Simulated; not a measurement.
# Static equation of state of R-3 (COD entry) BaTiB2O6, displaced supercell (120 atoms)

The cell holds 120 atoms: 12 Ba, 12 Ti, 24 B and 72 O. Its edges and angles: a = 10.083 Å, b = 10.083 Å, c = 16.950 Å, α = 90.0°, β = 90.0°, γ = 120.0°. It derives from BaTiB2O6 (R-3, COD entry), repeated 2×2×1. The starting structure: R-3 (COD entry) BaTiB2O6 (cell 5.021, 5.021, 16.38, 90, 90, 120), 2 x 2 x 1 conventional cells, xy shear strain -1 %; every coordinate displaced by a Gaussian of 0.03 Å.

Calculated with an electronic-structure code: Kohn-Sham DFT, PBE, PAW (set soft_1), plane waves; cutoff 420 eV, Γ point, fixed occupations. Cell and atoms were relaxed first, to V0 = 12.437 Å³ an atom at a residual P0 = 0.010 GPa. The cell was then scaled evenly, and the atoms were relaxed at each volume.

```
volume (Å³/atom)  pressure (GPa)
          11.193           12.39
          11.691               ?
          12.064           3.643
          12.810          -2.968
          13.183          -5.592
```

**Question.** Fit the third-order Birch–Murnaghan equation to the rows given and interpolate to the withheld row.

Worked fit:

Take the Eulerian strain f = ½[(V0/V)^(2/3) − 1] and the normalised pressure F = (P − P0) / [3f(1 + 2f)^(5/2)]. The third-order Birch–Murnaghan equation is then the line F = B0 + (3/2)B0(B′ − 4) f, so u = f and v = F.

| u = f | v = F (GPa) |
| --- | --- |
| 0.0363831 | 95.1931 |
| 0.0102568 | 112.234 |
| -0.00975664 | 106.859 |
| -0.0190508 | 108.013 |

With n = 4: mean u = 0.00445812, mean v = 105.575, Σ(u − ū)² = 0.0018076, Σ(u − ū)(v − v̄) = -0.36841. Slope b = -0.36841 / 0.0018076 = -203.82; intercept a = v̄ − b ū = 106.48.

So B0 = a = 106 GPa and B′ = 4 + 2b/(3a) = 2.72. At the withheld volume f = 0.02106, F = a + b f = 102.2 GPa, and P = P0 + 3f(1 + 2f)^(5/2) F.

Prediction at 11.691: 7.166 GPa. The run gave 7.945 GPa, so the fit is low by 0.78 GPa (9.8 % of the value).

B′ = 2.7 lies outside the range of 3 to 6 that is common for dense crystals. The series isn't one smooth equation of state: even a line fitted to all rows, the withheld one included, misses F by up to 8.6 % and an atom moves over 0.5 Å in some relaxation. B0 and B′ are then only the numbers of this fit, not moduli of the material. Among the rows given, the largest miss of the fit is at 11.193, by 0.50 GPa (2.8 % of the range of the table).

Limits: Static cells at zero temperature; the cell shape is held. The program notes that the SCF threshold of these relaxations is loose for the stress. Only the Γ point is sampled, in a cell whose shortest periodic width is 9 Å.

Wall times in the study that this comes from, which may hold more runs than are used here (PBE, BaTiB2O6, 120 atoms, k-mesh 1×1×1, cutoff 420 eV), all on 4 threads of Arm Neoverse V1, shared host:

| run | runs | wall time |
| --- | --- | --- |
| SCF and DOS | 1 | 49 s |
| relaxation of atoms | 5 | 1.8 to 8.7 min each |

[Logs are printed without paths, hosts, clocks, repeated set-up lines and the standing remarks that a program may print on its own settings, such as how far it seeks lower states.]

[Hosts, paths, dates, database ids (printed as entryN), source tags and the programs' standing remarks are cut or masked in the printed files.]
